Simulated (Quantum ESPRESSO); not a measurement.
# Monolayer GaS, strain +1 %: surface electronic structure

How far below the vacuum do the levels of monolayer GaS, strain +1 % lie, and where along the normal do they sit?

Main program and level: Quantum ESPRESSO 7.5; DFT, PBEsol, plane waves, ultrasoft GBRV pseudopotentials, scalar-relativistic.

Most raw output is cut from this account.

### Step 1. The starting structure

It takes space group P6_3/mmc (No. 194, hexagonal). Conventional cell: a = 3.585 Å, b = 3.585 Å, c = 15.500 Å, α = 90.00°, β = 90.00°, γ = 120.00°. Nearest to Ga lie 3 S at 2.34 Å and 1 Ga at 2.48 Å. S has 3 Ga at 2.34 Å nearest. Farther neighbours and most contacts between anions are not listed.

Structure file:

```cif
data_structure
_symmetry_space_group_name_H-M 'P6_3/mmc'
_symmetry_Int_Tables_number 194
_cell_length_a 3.5850
_cell_length_b 3.5850
_cell_length_c 15.5000
_cell_angle_alpha 90.000
_cell_angle_beta 90.000
_cell_angle_gamma 120.000
_cell_volume 172.52
loop_
_atom_site_label
_atom_site_type_symbol
_atom_site_symmetry_multiplicity
_atom_site_Wyckoff_symbol
_atom_site_fract_x
_atom_site_fract_y
_atom_site_fract_z
_atom_site_occupancy
Ga1 Ga 4 f 0.66667 0.33333 0.83000 1
S1 S 4 f 0.66667 0.33333 0.40000 1
```

### Step 2. Projected DOS and spectra

projwfc.x splits the states by atom and shell, which the spectra need, since each shell has its own cross section.

projwfc.in

```
&projwfc
  prefix = 'pes'
  outdir = './tmp'
  filpdos = 'pes'
  ngauss = 0
  degauss = 0.00735
  DeltaE = 0.05
  Emin = -22.48
  Emax = 19.52
/
```

Run with:

```sh
> OMP_NUM_THREADS=1 mpirun -n 4 projwfc.x -nk 4 -in projwfc.in > projwfc.out
```

Elapsed: 14 s, on 4 MPI ranks of Intel Xeon at 2.50GHz (Skylake/Cascade Lake), shared host; 29 s of CPU time.

Numbers from this step:

| Item | Value |
| --- | --- |
| zero of energy | valence-band maximum |
| gap from the DOS mesh | 1.468 eV |
| share of occupied states in no projected shell | 0.0024 of the occupied states in the window |

The DOS has structure finer than the step of the table below, so its rows give means over 1 eV, whole bins alone (the curve runs from -16.8 to 5.36 eV). Peaks (eV: height): total -14.6: 91.9, 5.1: 11.7; S 3p -6.5: 3.33, -4.2: 4.22, -3.6: 3.56, -2.4: 6.8; Ga 4p -6.5: 1.47, -4.2: 2.07, 2.3: 2.58, 5.1: 6.40; S 3s -15.0: 3.33, -12.2: 5.36, -6.5: 0.688; Ga 4s -7.3: 2.44, -6.5: 3.06, -4.5: 0.584, 3.0: 2.62.

Table of DOS by E, zero at the valence-band maximum; means over each step; values in states/eV/cell:

```csv
E (eV),total,S 3p,Ga 4p,S 3s,Ga 4s,Ga 3d
-16,0,0,0,0,0,0
-15,35.6,0.106,0.171,0.875,0.0754,34.4
-14,5.52,0.0313,0.115,0.650,0.208,4.52
-13,3.68,0.0866,0.529,2.21,0.335,0.510
-12,3.17,0.0264,0.484,2.15,0.0883,0.421
-11,0,0,0,0,0,0
-10,0,0,0,0,0,0
-9,0,0,0,0,0,0
-8,0.281,0.120,0.0147,0.00389,0.140,9.4e-4
-7,4.31,1.69,0.491,0.272,1.83,0.0166
-6,1.93,0.901,0.284,0.138,0.586,0.00845
-5,1.53,0.888,0.259,0.111,0.259,0.00810
-4,5.12,3.22,1.42,0.146,0.277,0.0223
-3,6.70,4.97,1.40,0.115,0.135,0.0339
-2,5.54,3.94,1.24,0.0806,0.217,0.0270
-1,2.27,1.35,0.655,0.0277,0.209,0.00734
0,0.312,0.213,0.0650,0.00386,0.0250,0.00112
1,0.0431,0.0100,0.0200,0.00456,0.00482,1.4e-4
2,3.41,1.02,1.29,0.185,0.604,0.00879
3,4.43,1.36,0.951,0.179,1.63,0.00462
4,4.02,0.637,2.09,0.200,0.246,0.00465
```

Maxima picked by a test of local sharpness, so broad peaks and shoulders can be missing; peaks within 0.45 eV of a curve's cut are left out. Valence peaks, by row:

```csv
photon energy (eV),binding energy (eV),height (% of the maximum within 13 eV),main shell,its share (%)
21.2,6.569,35.2,S 3p,87.94
21.2,4.169,57.38,S 3p,87.01
21.2,2.569,100,S 3p,93.01
60,14.72,1795,Ga 3d,99.51
60,6.619,34.76,S 3p,61.28
60,4.169,41.06,S 3p,83.95
60,2.519,70.44,S 3p,91.25
1487,14.72,1120,Ga 3d,98.61
1487,12.47,100,S 3s,54.81
1487,6.619,42.2,Ga 4s,45.17
1487,4.169,31.6,S 3p,54.6
1487,2.569,43.9,S 3p,73.22
5415,14.72,319.5,Ga 3d,92.88
5415,12.42,100,S 3s,80.74
5415,6.619,64.09,Ga 4s,69.3
5415,4.169,28.35,S 3p,30.09
5415,2.569,29.82,S 3p,53.27
```

The spectra weight each projected shell by its atomic cross section (Dirac–Hartree–Slater) and angular factor, for unpolarised light with the analyser at 45° from the beam. Broadening, on top of any smearing of the DOS itself: a Gaussian of 0.35 eV and a Lorentzian of 0.05 eV plus 0.03 times the binding energy (full widths). Curves are cut 10 eV under the photon energy, above any shell that the free atom's threshold puts out of reach, or at the lower edge of the window: 11.2 eV at 21.2 eV, 16.9 eV at 60 eV, 16.9 eV at 1486.7 eV and 16.9 eV at 5414.7 eV. Dipole terms alone, which is rough above 3 keV; no background, satellites or final-state effects.

Share of each shell in the spectrum's area (%), by photon energy:

```csv
shell,21.2 eV,60 eV,1486.7 eV,5414.7 eV
Ga 3d,0.0,88.1,81.1,48.0
Ga 4s,0.2,0.6,3.0,15.4
Ga 4p,9.8,0.3,1.9,4.7
S 3p,90.0,8.2,6.1,6.6
S 3s,0.0,2.9,7.9,25.3
```

### Step 3. Relaxation

System of this step: GaS. The cell holds 4 atoms: 2 S and 2 Ga. Its edges and angles: a = 3.621 Å, b = 3.621 Å, c = 19.650 Å, α = 90.0°, β = 90.0°, γ = 120.0°. It derives from GaS. How the cell was made: sheets cut from a layered crystal; 1 sheet; biaxial strain (%): 1. Regions: L1, 1 atom (1 S); L2, 1 atom (1 Ga); L3, 1 atom (1 Ga); rest, 1 atom (1 S). Vacuum lies along c.

The cut or typed positions aren't at rest, and spectra shift with geometry, so the relaxation comes first. A dispersion term is on.

relax.in

```
&control
  calculation = 'relax'
  prefix = 'pes'
  outdir = './tmp'
  pseudo_dir = './pp'
  tprnfor = .true.
  nstep = 45
  forc_conv_thr = 0.00117
/
&system
  ibrav = 0
  nat = 4
  ntyp = 2
  ecutwfc = 40.0
  ecutrho = 200.0
  occupations = 'smearing'
  nbnd = 33
  smearing = 'fd'
  degauss = 0.00147
  vdw_corr = 'dft-d3'
  dftd3_version = 4
/
&electrons
  conv_thr = 2.4e-08
  mixing_beta = 0.3
  electron_maxstep = 120
  mixing_mode = 'local-TF'
/
&ions
/
ATOMIC_SPECIES
S 32.0600 s_pbesol_v1.4.uspp.F.UPF
Ga 69.7230 ga_pbesol_v1.4.uspp.F.UPF
CELL_PARAMETERS angstrom
 3.620850000 0.000000000 0.000000000
 -1.810425000 3.135748084 0.000000000
 0.000000000 0.000000000 19.650000000
ATOMIC_POSITIONS crystal
S 0.666666667 0.333333333 0.618320611
Ga 0.333333333 0.666666667 0.563104326
Ga 0.333333333 0.666666667 0.436895674
S 0.666666667 0.333333333 0.381679389
K_POINTS automatic
6 6 1 0 0 0
```

Run with:

```sh
> OMP_NUM_THREADS=1 mpirun -n 4 pw.x -nk 4 -in relax.in > relax.out
```

Wall time 7.9 min (4 MPI ranks).

Step by step:

```csv
step,energy less that of the first step (eV),largest force (eV/Å)
1,0.0000,0.2503
2,-0.0030,0.2270
3,-0.0058,0.1990
4,-0.0096,0.1601
5,-0.0138,0.1032
6,-0.0167,0.0174
7,-0.0168,0.0022
```

The atoms that moved most (Å):

```csv
atom,dx,dy,dz,length
S4,0.000,0.000,0.055,0.055
S1,0.000,0.000,-0.055,0.055
Ga2,0.000,0.000,-0.027,0.027
Ga3,0.000,0.000,0.027,0.027
```

A gap read on the k-mesh alone can miss the band edges.

This step gave:

| Quantity | Value |
| --- | --- |
| free energy | -11949.0925 eV |
| Fermi energy | -0.2890 eV |
| gap on the k-mesh | 2.288 eV |

The relaxation ends 4.2 meV an atom lower, with a largest force of 0.0022 eV/Å.

### Step 4. Self-consistent run

The self-consistent run comes first.

scf.in

```
&control
  calculation = 'scf'
  prefix = 'pes'
  outdir = './tmp'
  pseudo_dir = './pp'
  tprnfor = .true.
/
&system
  ibrav = 0
  nat = 4
  ntyp = 2
  ecutwfc = 40.0
  ecutrho = 200.0
  occupations = 'smearing'
  nbnd = 33
  smearing = 'fd'
  degauss = 0.00147
/
&electrons
  conv_thr = 2.4e-08
  mixing_beta = 0.3
  electron_maxstep = 120
  mixing_mode = 'local-TF'
/
ATOMIC_SPECIES
S 32.0600 s_pbesol_v1.4.uspp.F.UPF
Ga 69.7230 ga_pbesol_v1.4.uspp.F.UPF
CELL_PARAMETERS angstrom
 3.620850070 0.000000000 0.000000000
 -1.810425030 3.135746680 0.000000000
 0.000000000 0.000000000 19.650002100
ATOMIC_POSITIONS crystal
S 0.666666670 0.333333330 0.615519110
Ga 0.333333330 0.666666670 0.561744300
Ga 0.333333330 0.666666670 0.438255700
S 0.666666670 0.333333330 0.384480890
K_POINTS automatic
12 12 1 0 0 0
```

Run with:

```sh
> OMP_NUM_THREADS=1 mpirun -n 4 pw.x -nk 4 -in scf.in > scf.out
```

It took 2.6 min on 4 MPI ranks; 8.3 min of CPU time.

This step gave:

- free energy: -11948.4398 eV
- Fermi energy: 0.04178 eV
- gap on the k-mesh: 2.281 eV

### Step 5. Planar potential and vacuum level

pp.x writes the bare plus Hartree potential and average.x takes its planar mean, whose flat part in the vacuum is the vacuum level.

pp.in

```
&inputpp
  prefix = 'pes'
  outdir = './tmp'
  filplot = 'v.dat'
  plot_num = 11
/
```

average.in

```
1
v.dat
1.0
400
3
3.779
```

Run with:

```sh
> OMP_NUM_THREADS=1 pp.x -in pp.in > pp.out
> OMP_NUM_THREADS=1 average.x < average.in > average.out
```

The job ended after 7.5 s (1 MPI rank).

This step gave:

```
ionisation potential, upper face                                    : 6.162 eV
upper vacuum level less the lowest empty level (Kohn–Sham affinity) : 3.881 eV
ionisation potential, lower face                                    : 6.162 eV
```

From the valence-band maximum. The planar mean, electrostatic potential by z:

z (Å), planar mean, electrostatic potential (eV) and a bar from the least value:
```
      0.0        6.2 ##############################
      0.5        6.2 ##############################
      1.0        6.2 ##############################
      1.5        6.2 ##############################
      2.0        6.2 ##############################
      2.5        6.2 ##############################
      3.0        6.2 ##############################
      3.5        6.2 ##############################
      4.0        6.2 ##############################
      4.5        6.2 ##############################
      5.0        6.1 ##############################
      5.5        6.1 ##############################
      6.0        5.8 #############################
      6.5        4.6 ###########################
      7.0       -1.0 #################
      7.5      -10.1 #
      8.0       -9.2 ###
      8.5       -8.5 ####
      9.0       -4.9 ##########
      9.5        1.7 ######################
     10.0        2.5 ########################
     10.5       -2.6 ##############
     11.0       -8.1 #####
     11.5       -8.7 ####
     12.0      -10.7 
     12.5       -4.3 ###########
     13.0        3.7 ##########################
     13.5        5.6 #############################
     14.0        6.1 ##############################
     14.5        6.1 ##############################
     15.0        6.2 ##############################
     15.5        6.2 ##############################
     16.0        6.2 ##############################
     16.5        6.2 ##############################
     17.0        6.2 ##############################
     17.5        6.2 ##############################
     18.0        6.2 ##############################
     18.5        6.2 ##############################
     19.0        6.2 ##############################
     19.5        6.2 ##############################
```

### Step 6. Bands by layer

The bands are solved at chosen points on the fixed potential, and their plane-wave coefficients give each state's share by layer.

bands.in

```
&control
  calculation = 'bands'
  prefix = 'pes'
  outdir = './tmp'
  pseudo_dir = './pp'
  verbosity = 'high'
/
&system
  ibrav = 0
  nat = 4
  ntyp = 2
  ecutwfc = 40.0
  ecutrho = 200.0
  occupations = 'smearing'
  nbnd = 33
  smearing = 'fd'
  degauss = 0.00147
/
&electrons
  conv_thr = 2.4e-08
  mixing_beta = 0.3
  electron_maxstep = 120
  mixing_mode = 'local-TF'
  diago_full_acc = .true.
/
ATOMIC_SPECIES
S 32.0600 s_pbesol_v1.4.uspp.F.UPF
Ga 69.7230 ga_pbesol_v1.4.uspp.F.UPF
CELL_PARAMETERS angstrom
 3.620850070 0.000000000 0.000000000
 -1.810425030 3.135746680 0.000000000
 0.000000000 0.000000000 19.650002100
ATOMIC_POSITIONS crystal
S 0.666666670 0.333333330 0.615519110
Ga 0.333333330 0.666666670 0.561744300
Ga 0.333333330 0.666666670 0.438255700
S 0.666666670 0.333333330 0.384480890
K_POINTS crystal
48
 0.33333333 0.33333333 0.00000000 1
 0.31666667 0.31666667 0.00000000 1
 0.30000000 0.30000000 0.00000000 1
 0.28333333 0.28333333 0.00000000 1
 0.26666667 0.26666667 0.00000000 1
 0.25000000 0.25000000 0.00000000 1
 ! [... 40 more points ...]
 0.36666667 0.26666667 0.00000000 1
 0.35000000 0.30000000 0.00000000 1
```

Run with:

```sh
> OMP_NUM_THREADS=1 mpirun -n 4 pw.x -nk 4 -in bands.in > bands.out
```

It took 2 min on 4 MPI ranks.

A(k,E), total over k along the path and E. Zero: valence-band maximum.

Ten even steps from '0' (0.05 eV⁻¹) to '9' (4.43 eV⁻¹), each cell a mean:
```
111001122344544455553111145211
222333332233333310013555553222
111112113420001100000011100011
222234554222122332100000002222
012221001211211334432100133210
221000000012122000133444431122
000000000000110000000111100000
000000000000000000000000000000
000000000000000000000000000000
000000000000000000000000000000
000001222223333222210000000000
000221000013532100012100000000
333100002579898542100233333333
433221245451014434554444433334
321114754300000343355666632233
012344222100000122100112244100
012553322222222222222222233310
343200121000000012110000001343
220000210000000000200000000012
000012000000000000021000000000
112220011000000011002200000111
111112222222222222221122222221
```
Columns: k along the path (Å⁻¹) from 0 to 2.74; rows upwards: E (eV) from -6.31 to 5.49.

A(k,E), top over k along the path and E. Zero: valence-band maximum.

Ten even steps from '0' (0.02 eV⁻¹) to '9' (2.11 eV⁻¹), each cell a mean:
```
000000112223332234442100124100
111111222122222210012433432111
100111112310001100000011100001
111223343122112221100000001211
001110000211211223322100122100
110000000012122000122333321011
000000000000110000000111000000
000000000000000000000000000000
000000000000000000000000000000
000000000000000000000000000000
000001122222222222110000000000
000111000013531100011100000000
122100002579898542100122222211
332221245451014434554444333333
221014754300000343345555531222
002344222100000022000011243100
012442222222222222221211123210
333100021000000012100000001333
210000200000000000200000000012
000012000000000000021000000000
112210000000000000002100000111
111011111111111111111122222221
```
Columns: k along the path (Å⁻¹) from 0 to 2.74; rows upwards: E (eV) from -6.31 to 5.49.

A(k,E), middle over k along the path and E. Zero: valence-band maximum.

Ten even steps from '0' (0.01 eV⁻¹) to '9' (0.76 eV⁻¹), each cell a mean:
```
542111233577887788996322499445
788887653367667521126998886777
322333335620001200000122211123
444579996221012352100000013544
237973111211111237532110157532
984100000011111001366666775589
100000000000100000001233200001
000000000000000000000000000000
000000000000000000000000000000
000000001110001110000000000000
000014554444444445531000000000
001563100001110000136410000000
787300000122222110001477778877
642211122110001111222233333456
442112432100000122233333332344
014533111000000011000123344210
001464311222222221334554443100
223100011000000001111000001322
210000100000000000100000000012
000001000000000000010000000000
001111233221111233201100000000
000136667899999876662111111110
```
Columns: k along the path (Å⁻¹) from 0 to 2.74; rows upwards: E (eV) from -6.31 to 5.49.

Peaks of A(k,E) at the labelled points: for each region the eleven nearest the zero at most, each over 6 % of that point's highest, and the highest may be left out; weight and spread sum the levels within three half widths or 0.3 eV, so near peaks share levels. Peaks of the spectral function, the first 40 of 74 rows:

```csv
point,weight on,E (eV),A (1/eV),weight near the peak,rms spread of levels (eV)
K,total,-5.87,2.165,1,0
K,total,-4.33,2.406,2,0.211
K,total,-3.91,2.413,2,0.211
K,total,-2.31,2.321,1,0
K,total,-1.57,3.263,2,0.088
K,total,2.65,2.18,1,0
K,total,3.87,2.21,1,0
K,total,4.97,2.248,1,0
K,top,-5.87,0.981,0.454,0
K,top,-4.33,1.021,0.882,0.211
K,top,-3.91,1.099,0.882,0.211
K,top,-2.31,0.891,0.385,0
K,top,-1.61,1.203,0.669,0.083
K,top,2.65,0.485,0.219,0
K,top,3.87,0.767,0.351,0
K,top,4.97,0.493,0.211,0
K,middle,-5.87,0.203,0.092,0
K,middle,-4.33,0.365,0.237,0.198
K,middle,-3.91,0.216,0.237,0.198
K,middle,-2.31,0.538,0.23,0
K,middle,-1.45,1.288,0.661,0.065
K,middle,2.65,1.21,0.561,0
K,middle,3.87,0.677,0.298,0
K,middle,4.97,1.261,0.578,0
Γ,total,-6.09,2.131,1,0
Γ,total,-3.29,2.171,1,0
Γ,total,-1.01,7.548,4,0.055
Γ,total,-0.11,2.381,1,0
Γ,total,2.29,2.215,1,0
Γ,total,3.29,2.234,1,0
Γ,total,5.07,4.508,2,0
Γ,top,-6.09,0.454,0.211,0
Γ,top,-3.29,0.895,0.412,0
Γ,top,-1.01,3.606,1.916,0.055
Γ,top,-0.11,0.916,0.374,0
Γ,top,2.29,0.969,0.438,0
Γ,top,3.29,0.978,0.44,0
Γ,top,5.07,1.449,0.64,0
Γ,middle,-6.09,1.224,0.578,0
Γ,middle,-3.29,0.382,0.177,0
```

States with weight above 0.08 nearest the zero at K of the zone, within the window kept, -6.6 to 5.5 eV (levels that the program groups as degenerate share a row):

```csv
E (eV),"weight, total","weight, top","weight, middle"
-5.87,1.00,0.45,0.09
-4.33,1.00,0.42,0.16
-3.91,1.00,0.46,0.08
-2.31,1.00,0.39,0.23
-1.62,1.00,0.45,0.11
-1.45,1.00,0.22,0.55
2.65,1.00,0.22,0.56
3.88,1.00,0.35,0.30
4.96,1.00,0.21,0.58
```

States with weight above 0.08 nearest the zero at Γ of the zone, within the window kept, -6.6 to 5.5 eV (levels that the program groups as degenerate share a row):

```csv
E (eV),"weight, total","weight, top","weight, middle"
-6.08,1.00,0.21,0.58
-3.28,1.00,0.41,0.18
-1.06,2.00,0.95,0.10
-0.95,2.00,0.97,0.06
-0.12,1.00,0.37,0.25
2.28,1.00,0.44,0.12
3.28,1.00,0.44,0.12
5.06,2.00,0.64,0.72
```

States with weight above 0.08 nearest the zero at M of the zone, within the window kept, -6.6 to 5.5 eV (levels that the program groups as degenerate share a row):

```csv
E (eV),"weight, total","weight, top","weight, middle"
-6.11,1.00,0.45,0.09
-3.16,1.00,0.31,0.37
-2.35,1.00,0.45,0.10
-2.11,1.00,0.47,0.06
-1.88,1.00,0.44,0.12
-1.28,1.00,0.28,0.44
2.31,1.00,0.32,0.36
2.62,1.00,0.42,0.17
4.53,1.00,0.37,0.26
4.74,1.00,0.35,0.30
```

### Step 7. Results

```json
{"ionisation potential": "6.16 eV", "electron affinity (Kohn–Sham)": "3.88 eV"}
```

The valence top of monolayer GaS, strain +1 % lies 6.16 eV below the vacuum and the lowest empty level 3.88 eV. The gap on the path is indirect, from a point between K and Γ to Γ. The scalar-relativistic gap is 0.81 eV wider than in the crystal as given, the usual direction, since the bands that disperse along the stacking narrow in few sheets; relaxation of the sheet may add to it. The strain counts from the parent's lattice, not from this functional's own. The affinity uses the Kohn–Sham gap, which is too small, so the true affinity is lower and the true ionisation potential usually higher.

[Logs are printed without paths, hosts, clocks, repeated set-up lines and the standing remarks that a program may print on its own settings, such as how far it seeks lower states.]

[Hosts, paths, dates, database ids (printed as entryN), source tags and the programs' standing remarks are cut or masked in the printed files.]

[Maps of the electrostatic potential energy from the unnamed code leave out the sawtooth potential of an applied field or a dipole correction, so their vacuum need not be flat; work functions include it.]
